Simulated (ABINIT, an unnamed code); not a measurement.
Planning a run of ABINIT 10.8.3 on MgTe (F-43m). The input:

```
acell 3*1.0 Angstrom
rprim 
  0.000000000000 3.231998823900 3.231998823900
  3.231998823900 0.000000000000 3.231998823900
  3.231998823900 3.231998823900 0.000000000000
ntypat 2
znucl 12 52
natom 2
typat 1 2
xred 
  0.000000000000 0.000000000000 0.000000000000
  0.750000000000 0.750000000000 0.750000000000
pp_dirpath "pseudos"
pseudos "Mg.upf, Te.upf"
ecut 38
ngkpt 4 4 4
nshiftk 1
shiftk 0 0 0
kptopt 1
chksymbreak 0
iscf -2
irdden 1
istwfk *1
nband 134
nbdbuf 12
tolwfr 1e-09
nstep 60
prtvol 0
indata_prefix "in"
outdata_prefix "out"
tmpdata_prefix "tmp"
```

```sh
OMP_NUM_THREADS=1 mpirun -n 4 abinit run.abi > log
```

Question: How long will it take on 4 MPI ranks of Arm Neoverse V2, shared host, and how much memory?

It took 31 s; on shared hardware allow 16 s to 62 s. Peak host memory was 0.39 GiB.

[Paths, hosts, dates, memory and timing lines, banners, echoed tables and standing remarks are left out of the program output.]

[Logs are printed without paths, hosts, clocks, repeated set-up lines and the standing remarks that a program may print on its own settings, such as how far it seeks lower states.]

[Runs of the session that timed out or met a known fault of the program may be left out.]

[Hosts, paths, dates, database ids (printed as entryN), source tags and the programs' standing remarks are cut or masked in the printed files.]

[G0W0 gaps are taken among the corrected bands and points alone; a level outside them can change the order at an edge.]

[Where the unnamed code stands beside ABINIT at settings called matched, ABINIT's density can come from a denser mesh and the files from another edition; pairs whose starting gaps differed by over 0.03 eV were left out, so agreement reads better than it is.]
